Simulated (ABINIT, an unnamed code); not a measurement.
An input for the unnamed code (NbAgO3 (Pm-3m)):

```yaml
crystal:
  lattice:
    - [4.023986, 0.0, 0.0]
    - [0.0, 4.023986, 0.0]
    - [0.0, 0.0, 4.023986]
  atoms:
    - { symbol: Nb, position: [0.0, 0.0, 0.0] }
    - { symbol: Ag, position: [0.5, 0.5, 0.5] }
    - { symbol: O, position: [0.5, 0.0, 0.0] }
    - { symbol: O, position: [0.0, 0.5, 0.0] }
    - { symbol: O, position: [0.0, 0.0, 0.5] }
kpoints:
  mp_grid: { grid: [6, 6, 6] }
hamiltonian:
  xc: lda
scf:
  occupations: { method: fixed }
dielectric: {}
```

```sh
dft run input.yaml --threads 1 --pin off --max-ram 1382MiB --backend cpu --events-out ev --progress --plain --runs-dir out
```

How long will it take on 1 thread of Arm Neoverse V1, shared host, and how much memory?

It took 57 s; on shared hardware allow 29 s to 1.9 min. Peak host memory was 0.58 GiB.

[Paths, hosts, dates, memory and timing lines, banners, echoed tables and standing remarks are left out of the program output.]

[Logs are printed without paths, hosts, clocks, repeated set-up lines and the standing remarks that a program may print on its own settings, such as how far it seeks lower states.]

[Runs of the session that timed out or met a known fault of the program may be left out.]

[Hosts, paths, dates, database ids (printed as entryN), source tags and the programs' standing remarks are cut or masked in the printed files.]

[G0W0 gaps are taken among the corrected bands and points alone; a level outside them can change the order at an edge.]

[Where the unnamed code stands beside ABINIT at settings called matched, ABINIT's density can come from a denser mesh and the files from another edition; pairs whose starting gaps differed by over 0.03 eV were left out, so agreement reads better than it is.]
